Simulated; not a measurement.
**YbAl3 (Pm-3m): phonon-mediated transition temperature**

Aim: the phonon-mediated transition temperature of YbAl3 (Pm-3m) at ambient pressure, over a range of μ*. The cell shown first is a relaxed one, from steps not shown here.

Program: an electronic-structure code. Level of theory: DFT PBEsol, scalar-relativistic, plane waves, PAW; PAW set soft_1. Results are calculated unless marked as measured.

### 1. The cell after earlier relaxation steps

The structure is cubic, space group Pm-3m (No. 221). The conventional cell has a = 4.179 Å, b = 4.179 Å, c = 4.179 Å, α = 90.00°, β = 90.00°, γ = 90.00°. Nearest to Yb lie 12 Al at 2.96 Å. Nearest to Al lie 4 Yb at 2.96 Å and 8 Al at 2.96 Å. Farther neighbours are not listed.

Structure file:

```cif
data_structure
_symmetry_space_group_name_H-M 'Pm-3m'
_symmetry_Int_Tables_number 221
_cell_length_a 4.1793
_cell_length_b 4.1793
_cell_length_c 4.1793
_cell_angle_alpha 90.000
_cell_angle_beta 90.000
_cell_angle_gamma 90.000
_cell_volume 73.00
loop_
_atom_site_label
_atom_site_type_symbol
_atom_site_symmetry_multiplicity
_atom_site_Wyckoff_symbol
_atom_site_fract_x
_atom_site_fract_y
_atom_site_fract_z
_atom_site_occupancy
Yb1 Yb 1 a 0.00000 0.00000 0.00000 1
Al1 Al 3 c 0.00000 0.50000 0.50000 1
```

### 2. Electron–phonon run: q 2×2×2, k 6×6×6, scattering 12×12×12

The run that gives the couplings also evaluates McMillan's and Allen and Dynes's formulas and, where asked, the Eliashberg equations, over a range of μ*.

File input.yaml:

```yaml
crystal:
  lattice:
    - [4.179250186, 0.0, 0.0]
    - [0.0, 4.179250186, 0.0]
    - [0.0, 0.0, 4.179250186]
  atoms:
    - { symbol: Yb, position: [0.0, 0.0, 0.0] }
    - { symbol: Al, position: [0.0, 0.5, 0.5] }
    - { symbol: Al, position: [0.5, 0.5, 0.0] }
    - { symbol: Al, position: [0.5, 0.0, 0.5] }
kpoints:
  mp_grid: { grid: [6, 6, 6] }
hamiltonian:
  xc: pbesol
  pseudopotentials: { kind: paw, paw: { folder: soft_1 }, xc_functional: pbe }
scf:
  occupations: { method: methfessel_paxton, width: 0.2 }
output:
  eigenvalues: true
phonons:
  method: dfpt
  qmesh: [2, 2, 2]
  temperatures: { t_max: 1000, t_step: 50 }
  qpath:
    path:
      - [[0.0, 0.0, 0.0], [0.0, 0.5, 0.0], [0.5, 0.5, 0.0], [0.0, 0.0, 0.0], [0.5, 0.5, 0.5], [0.0, 0.5, 0.0]]
      - [[0.5, 0.5, 0.5], [0.5, 0.5, 0.0]]
    npoints: 6
  electrical_resistivity:
    mesh: [12, 12, 12]
    temperatures: [20.0, 50.0, 80.0, 100.0, 150.0, 200.0, 273.0, 300.0, 400.0, 500.0, 600.0, 800.0]
  superconductivity: { mesh: [12, 12, 12] }
```

On the command line:

```
dft run input.yaml --threads 16 --pin off --max-ram 92160MiB --backend cuda --events-out ev --progress --plain --runs-dir out --max-vram 78GiB
```

Numbers of over 12 decimals in the logs are rounded to 6 here.

Output:

```text
Engine: dft, aarch64-unknown-linux-gnu
Pseudopotentials: kind: paw
Pseudopotential: Yb, paw, valence charge 24, recommended cutoff 420 eV (normal), soft_1/Yb.paw
Pseudopotential: Al, paw, valence charge 3, recommended cutoff 420 eV (normal), soft_1/Al.paw
Functional definition: PBEsol
  exchange = pbesol_x
  correlation = pbesol_c
[...]
Crystal: 4 atoms, lattice volume = 72.995 Å³
Basis set: ecut = 420 eV, 1365 PW (Γ), exchange–correlation on 60×60×60 points (8 copies of the dense FFT grid, shifted against one another)
Bands: 21, of which v1, the nominal top of the filled ones, is band 17 counted from 1 (16 counted from 0)
Symmetry: 48 space group operations
k-points: 20 of 216
Non-local potential: Yb, projectors of the file, l = 0: 3, l = 1: 2, l = 2: 2, l = 3: 3
Non-local potential: Al, projectors of the file, l = 0: 2, l = 1: 2, l = 2: 1
PAW form: soft (Blöchl's): semilocal exchange-correlation on the pseudo side does not see the compensation charge
PAW frozen core: Yb, regenerated for the run's functional, and the local potential with it (the file was generated under x = pbe(κ = 0.804, μ = 0.219515), c = pbe(β = 0.066725))
PAW frozen core: Al, regenerated for the run's functional, and the local potential with it (the file was generated under x = pbe(κ = 0.804, μ = 0.219515), c = pbe(β = 0.066725))
PAW one-centre angular grid: Yb, 590 points (default); XC on 64 Gauss nodes
PAW one-centre angular grid: Al, 110 points (default); XC on 64 Gauss nodes
Initial density: superposition of atomic densities (chi_scale 0.1, normalization cell)
Initial wavefunctions: pseudopotential atomic-orbital guess
[...]
Functional: x = pbesol(κ = 0.804, μ = 0.123457), c = pbesol(β = 0.046)
SCF iter   1: F=—  HF=-15252.528076 eV  |F-HF|=—  |Δ(HF+E_count)|=         —  Δρ=1.33e-1  dr2=9.56e0  ethr=3.10e-3  ⟨swp⟩=5.8  Hψ=2290  notcnv=0
preconditioner: auto → Kerker (q_TF=auto, 2.390 Å⁻¹)  [metal: Δε(μ)=0.038 eV  Ē_g=8.268 eV  σ=0.200 eV  W_gap=0.16  n_scr=18 (ndim 8)  ℏωp=24.2 eV  f_vac=0.000  D(μ)=15.06/eV (n_scr^D=256)]
SCF iter   2: F=—  HF=-15252.069685 eV  |F-HF|=—  |Δ(HF+E_count)|=   4.58e-1  S|Δr|=    0.00e0  Δρ=5.06e-2  dr2=1.42e0  ethr=3.10e-3  ⟨swp⟩=3.5  Hψ=905  notcnv=0
[...]
SCF iter  12: F=-15251.912978 eV  HF=-15251.912978 eV  |F-HF|=3.64e-12  |Δ(HF+E_count)|=  7.28e-12  S|Δr|=    0.00e0  Δρ=4.98e-8  dr2=2.72e-12  ethr=1.00e-12  ⟨swp⟩=9.6  Hψ=3693  notcnv=0
SCF 1 converged in 12 iterations: F = -15251.912978 eV  dr2 = 2.72e-12
  greatest PAW one-centre occupation: 0.998 electrons in one spin orbital (limit 2), on the Yb atom at site 0 (counted from 0), in its partial waves of l = 0
phonons: the bands overlap, so this run is a metal and interpolates without the dipole-dipole term. If the crystal is really an insulator or semiconductor, its LO-TO splitting is missing
[...]
NSCF: frozen V_eff on 20 k-points, pencils in batches of 32, up to order 84
[...]
NSCF: frozen V_eff on 20 k-points
[...]
DFPT response loops at q = (0, 0, 0) (fractional): preconditioner auto → Kerker (q_TF=auto, 2.390 Å⁻¹) (partly filled bands, converged f_vac=0.000); β = 1.00, the filter's whole step (`scf.mixing.beta` (0.50) is not read by the response loops under this deck's `scf.mixing.preconditioner`; to damp them name `kerker` or `kerker_dos`, under which they read `scf.mixing.beta`, and type it under 1.00, their step now; both keys bind the ground state too); Anderson in place of MSR1; while a model of the screening serves, it and β = 1 on shorter waves in the place of filter and β
[...]
NSCF: frozen V_eff on 20 k-points
[...]
DFPT response loops at q = (0, 0, -0.5) (fractional): mixed as the last ones told, above
[...]
DFPT response loops at q = (0, -0.5, -0.5) (fractional): mixed as the last ones told, above
[...]
DFPT response loops at q = (-0.5, -0.5, -0.5) (fractional): mixed as the last ones told, above
[...]
SCF iter   1: F=—  HF=-15252.528076 eV  |F-HF|=—  |Δ(HF+E_count)|=         —  Δρ=1.33e-1  dr2=9.56e0  ethr=3.10e-3  ⟨swp⟩=5.8  Hψ=2290  notcnv=0
SCF iter   2: F=—  HF=-15252.069685 eV  |F-HF|=—  |Δ(HF+E_count)|=   4.58e-1  S|Δr|=    0.00e0  Δρ=5.06e-2  dr2=1.42e0  ethr=3.10e-3  ⟨swp⟩=3.5  Hψ=905  notcnv=0
[...]
SCF 2 converged in 12 iterations: F = -15251.912978 eV  dr2 = 2.75e-12
[...]
SCF converged after 12 iterations
[...]
mean free path at 20 K (of a tensor a third of its trace): 18495 nm by what each carries, 14213 by the Fermi surface alone
  mean free path at 50 K (of a tensor a third of its trace): 538 nm by what each carries, 401 by the Fermi surface alone
  mean free path at 80 K (of a tensor a third of its trace): 148 nm by what each carries, 120 by the Fermi surface alone
  Hall coefficient in a weak field at 80 K (a third of the trace): -2.387e-10 m³/C (as a tensor it moves by 25.0 % between the two finest meshes); by each state's relaxation time: -2.435e-10 m³/C; by a constant relaxation time: -2.326e-10 m³/C
  mean free path at 100 K (of a tensor a third of its trace): 89.6 nm by what each carries, 75.0 by the Fermi surface alone
  Hall coefficient in a weak field at 100 K (a third of the trace): -2.481e-10 m³/C (as a tensor it moves by 9.3 % between the two finest meshes); by each state's relaxation time: -2.586e-10 m³/C; by a constant relaxation time: -2.336e-10 m³/C
  mean free path at 150 K (of a tensor a third of its trace): 42.0 nm by what each carries, 37.0 by the Fermi surface alone
  Hall coefficient in a weak field at 150 K (a third of the trace): -2.554e-10 m³/C (as a tensor it moves by 30.5 % between the two finest meshes); by each state's relaxation time: -2.703e-10 m³/C; by a constant relaxation time: -2.356e-10 m³/C
  mean free path at 200 K (of a tensor a third of its trace): 27.4 nm by what each carries, 24.7 by the Fermi surface alone
  Hall coefficient in a weak field at 200 K (a third of the trace): -2.578e-10 m³/C (as a tensor it moves by 27.8 % between the two finest meshes); by each state's relaxation time: -2.733e-10 m³/C; by a constant relaxation time: -2.376e-10 m³/C
  mean free path at 273 K (of a tensor a third of its trace): 18.4 nm by what each carries, 16.8 by the Fermi surface alone
  Hall coefficient in a weak field at 273 K (a third of the trace): -2.594e-10 m³/C (as a tensor it moves by 24.5 % between the two finest meshes); by each state's relaxation time: -2.746e-10 m³/C; by a constant relaxation time: -2.413e-10 m³/C
  mean free path at 300 K (of a tensor a third of its trace): 16.5 nm by what each carries, 15.1 by the Fermi surface alone
  Hall coefficient in a weak field at 300 K (a third of the trace): -2.600e-10 m³/C (as a tensor it moves by 24.0 % between the two finest meshes); by each state's relaxation time: -2.751e-10 m³/C; by a constant relaxation time: -2.431e-10 m³/C
  mean free path at 400 K (of a tensor a third of its trace): 11.9 nm by what each carries, 11.0 by the Fermi surface alone
  Hall coefficient in a weak field at 400 K (a third of the trace): -2.633e-10 m³/C (as a tensor it moves by 23.4 % between the two finest meshes); by each state's relaxation time: -2.777e-10 m³/C; by a constant relaxation time: -2.513e-10 m³/C
  mean free path at 500 K (of a tensor a third of its trace): 9.40 nm by what each carries, 8.72 by the Fermi surface alone
  Hall coefficient in a weak field at 500 K (a third of the trace): -2.687e-10 m³/C (as a tensor it moves by 21.9 % between the two finest meshes); by each state's relaxation time: -2.824e-10 m³/C; by a constant relaxation time: -2.627e-10 m³/C
  mean free path at 600 K (of a tensor a third of its trace): 7.78 nm by what each carries, 7.24 by the Fermi surface alone
  Hall coefficient in a weak field at 600 K (a third of the trace): -2.771e-10 m³/C (as a tensor it moves by 20.9 % between the two finest meshes); by each state's relaxation time: -2.898e-10 m³/C; by a constant relaxation time: -2.766e-10 m³/C
  mean free path at 800 K (of a tensor a third of its trace): 5.83 nm by what each carries, 5.46 by the Fermi surface alone
  Hall coefficient in a weak field at 800 K (a third of the trace): -2.982e-10 m³/C (as a tensor it moves by 18.7 % between the two finest meshes); by each state's relaxation time: -3.082e-10 m³/C; by a constant relaxation time: -3.067e-10 m³/C
  the resistivity times a path that all electrons share, by the Fermi surface of the deck's mesh alone (a third of the trace): 1.534e-15 Ω·m²
  not converged in the mesh (λ; λ_tr; the resistivity at 20 K by 31.77 %; the resistivity at 50 K by 5.19 %; the resistivity at 80 K by 7.61 %; the resistivity at 100 K by 10.16 %; the resistivity at 150 K by 13.51 %; the resistivity at 200 K by 11.54 %; the resistivity at 273 K by 10.81 %; the resistivity at 300 K by 9.61 %; the resistivity at 400 K by 7.88 %; the resistivity at 500 K by 7.37 %; the resistivity at 6 [...]
  vibrations of 8 cells: unjudged by the run; compare a larger repeat
  the changes of the potential over all sites missed a rigid shift's by 0.00 % (the site terms' by 0.00 %)
  at the force constants' own smearing the fine mesh and the k-points of their solves give squared frequencies that differ by 2.8 % of the larger at the most, at (-0.5, -0.5, -0.5)
--- Superconductivity: potentials and phonons of a 2×2×2 supercell ---
           mesh         λ    ħω_log (meV)  μ* declared at (meV)
       12×12×12    0.1384          20.202               24.142
          6×6×6    1.9433          26.395               27.750
          3×3×3    0.1634          20.740               24.213
  λ by the species' shares of the modes' patterns: Yb 0.0449, Al 0.0936
  with the Fermi level up to 35.6 meV (the hardest mode) off, states and modes as they are: density of states 0.9036 to 1.9475 /eV of one spin and cell, λ 0.1327 to 0.4273
  transition temperature on the deck's mesh (K), isotropic and anisotropic, restricted to the Fermi surface (FSR) and over the full bandwidth (FBW), and the last with the density of states resolved in a narrower window:
        μ*   McMillan   Allen–Dynes      iso. FSR      iso. FBW    aniso. FSR    aniso. FBW  narrow window
      0.08      0.000         0.000    none_found    none_found    none_found    none_found     none_found
      0.10      0.000         0.000    none_found    none_found    none_found    none_found     none_found
      0.12      0.000         0.000    none_found    none_found    none_found    none_found     none_found
      0.13          -             -    none_found    none_found    none_found    none_found     none_found
      0.14          -             -    none_found    none_found    none_found    none_found     none_found
      0.16          -             -    none_found    none_found    none_found    none_found     none_found
      0.20          -             -    none_found    none_found    none_found    none_found     none_found
  none_found: no transition down to 0.1 K
  isotope coefficients −∂ln Tc/∂ln M under μ* = 0.13, the force constants as they are, of the isotropic transitions restricted to the Fermi surface and over the full bandwidth: Yb - and -, Al - and -
  not converged in the mesh (λ, the transition temperature): between neighbouring meshes, the two finest first, λ moves by 1303.62 % and 91.59 % and the anisotropic transition temperature over the full bandwidth at μ* = 0.13 by (not known) and (not known); converged means that the two finest part by at most 2.00 % and 5.00 %
  vibrations of 8 cells: unjudged by the run; compare a larger repeat
  the changes of the potential over all sites missed a rigid shift's by 0.00 % (the site terms' by 0.00 %)
  at the force constants' own smearing the fine mesh and the k-points of their solves give squared frequencies that differ by 2.8 % of the larger at the most, at (-0.5, -0.5, -0.5)
```

Elapsed: 43 s, on 1 × NVIDIA GB200 with 16 threads of Arm Neoverse V2, shared host; peak memory 4.3 GiB.

Reading the cycles: dr2 is the Hartree energy of the density residual (eV), the measure of convergence; HF is the Harris–Foulkes estimate of the energy, which meets the free energy F at convergence.

This step gave:

| Item | Value |
| --- | --- |
| volume per atom | 18.25 Å³/atom |
| metallic on mesh | yes |
| gap on the k-mesh | 0 eV |
| zero-point energy | 0.1481 eV/cell |
| share of imaginary modes in the plain interpolation between solved wavevectors | 0 |
| highest frequency, solved or plainly interpolated | 288.4 cm⁻¹ |
| Debye temperature (second moment) | 390 K |
| resistivity at 300 K | 10.14 μΩ cm |
| coupling constant λ | 0.1384 |
| density of states at the Fermi level | 0.9289 states/eV a spin and cell |
| log mean phonon energy ħω_log | 20.2 meV |
| transport coupling constant λ_tr | 0.1636, 0.1636, 0.1636 (xx, yy, zz) |
| Drude plasma energy | 4.247, 4.247, 4.247 eV (xx, yy, zz) |
| resistivity times mean free path | 15.34, 15.34, 15.34 × 10⁻¹⁶ Ω m² (xx, yy, zz) |
| second-moment phonon energy ħω₂ | 24.14 meV |

An empty cell: under 1 mK by a formula, or no transition down to the floor of the Eliashberg search. Transition temperatures:

```csv
μ*,McMillan Tc (K),Allen–Dynes Tc (K)
0.08,-,-
0.1,-,-
0.12,-,-
0.13,-,-
0.14,-,-
0.16,-,-
0.2,-,-
```

### 3. Resistivity: q 3×3×3, k 9×9×9, scattering 12×12×12

The next rung changes the q mesh, which sets the reach of the force constants and couplings; the k mesh of the density and its response.

input.yaml, as its differences from that of step 2:

```diff
@@ -11,3 +11,3 @@
 kpoints:
-  mp_grid: { grid: [6, 6, 6] }
+  mp_grid: { grid: [9, 9, 9] }
 hamiltonian:
@@ -21,3 +21,3 @@
   method: dfpt
-  qmesh: [2, 2, 2]
+  qmesh: [3, 3, 3]
   temperatures: { t_max: 1000, t_step: 50 }
```

Output:

```text
[...]
Crystal: 4 atoms, lattice volume = 72.995 Å³
Basis set: ecut = 420 eV, 1365 PW (Γ), exchange–correlation on 60×60×60 points (8 copies of the dense FFT grid, shifted against one another)
Bands: 21, of which v1, the nominal top of the filled ones, is band 17 counted from 1 (16 counted from 0)
Symmetry: 48 space group operations
k-points: 35 of 729
[...]
SCF iter   1: F=—  HF=-15252.527090 eV  |F-HF|=—  |Δ(HF+E_count)|=         —  Δρ=1.30e-1  dr2=9.19e0  ethr=3.10e-3  ⟨swp⟩=6.1  Hψ=4146  notcnv=0
[...]
SCF iter   2: F=—  HF=-15252.074326 eV  |F-HF|=—  |Δ(HF+E_count)|=   4.53e-1  S|Δr|=    0.00e0  Δρ=5.17e-2  dr2=1.48e0  ethr=3.10e-3  ⟨swp⟩=3.7  Hψ=1631  notcnv=0
[...]
SCF iter  12: F=-15251.916842 eV  HF=-15251.916842 eV  |F-HF|=0.00e0  |Δ(HF+E_count)|=  7.28e-12  S|Δr|=    0.00e0  Δρ=4.04e-8  dr2=2.34e-12  ethr=1.00e-12  ⟨swp⟩=8.9  Hψ=5258  notcnv=0
SCF 1 converged in 12 iterations: F = -15251.916842 eV  dr2 = 2.34e-12
[...]
NSCF: frozen V_eff on 35 k-points, pencils in batches of 32, up to order 84
[...]
NSCF: frozen V_eff on 35 k-points
[...]
SCF iter   1: F=—  HF=-15252.527090 eV  |F-HF|=—  |Δ(HF+E_count)|=         —  Δρ=1.30e-1  dr2=9.19e0  ethr=3.10e-3  ⟨swp⟩=6.1  Hψ=4146  notcnv=0
[...]
SCF 2 converged in 12 iterations: F = -15251.916842 eV  dr2 = 2.35e-12
[...]
SCF converged after 12 iterations
[...]
vibrations of 27 cells: unjudged by the run; compare a larger repeat
[...]
--- Superconductivity: potentials and phonons of a 3×3×3 supercell ---
           mesh         λ    ħω_log (meV)  μ* declared at (meV)
       12×12×12    0.1330          20.054               24.108
          6×6×6    1.9196          26.458               27.829
          3×3×3    0.1612          20.690               24.174
  λ by the species' shares of the modes' patterns: Yb 0.0436, Al 0.0894
[...]
0.08      0.000         0.000    none_found    none_found    none_found    none_found     none_found
      0.10      0.000         0.000    none_found    none_found    none_found    none_found     none_found
      0.12      0.000         0.000    none_found    none_found    none_found    none_found     none_found
      0.13          -             -    none_found    none_found    none_found    none_found     none_found
      0.14          -             -    none_found    none_found    none_found    none_found     none_found
      0.16          -             -    none_found    none_found    none_found    none_found     none_found
      0.20          -             -    none_found    none_found    none_found    none_found     none_found
  none_found: no transition down to 0.1 K
[...]
vibrations of 27 cells: unjudged by the run; compare a larger repeat
[...]
```

Elapsed: 54 s, on 1 × NVIDIA GB200 with 16 threads; peak memory 5 GiB; 7.5 min of CPU time.

This step gave:

```
zero-point energy                                 : 0.1475 eV/cell
highest frequency, solved or plainly interpolated : 286.1 cm⁻¹
Debye temperature (second moment)                 : 389 K
resistivity at 300 K                              : 10.17 μΩ cm
coupling constant λ                               : 0.133
density of states at the Fermi level              : 0.975 states/eV a spin and cell
log mean phonon energy ħω_log                     : 20.05 meV
transport coupling constant λ_tr                  : 0.1598, 0.1598, 0.1598 (xx, yy, zz)
Drude plasma energy                               : 4.174, 4.174, 4.174 eV (xx, yy, zz)
resistivity times mean free path                  : 15.31, 15.31, 15.31 × 10⁻¹⁶ Ω m² (xx, yy, zz)
second-moment phonon energy ħω₂                   : 24.11 meV
```

An empty cell: under 1 mK by a formula, or no transition down to the floor of the Eliashberg search. Transition temperatures:

```csv
μ*,McMillan Tc (K),Allen–Dynes Tc (K)
0.08,-,-
0.1,-,-
0.12,-,-
0.13,-,-
0.14,-,-
0.16,-,-
0.2,-,-
```

For the log mean phonon energy ħω_log, step 2 gave 20.2 meV; this run, with k-mesh 9×9×9 and q mesh 3×3×3, gives 20.1 meV.

[end of part 1 of 2]

[Logs are printed without paths, hosts, clocks, repeated set-up lines and the standing remarks that a program may print on its own settings, such as how far it seeks lower states.]

[Hosts, paths, dates, database ids (printed as entryN), source tags and the programs' standing remarks are cut or masked in the printed files.]
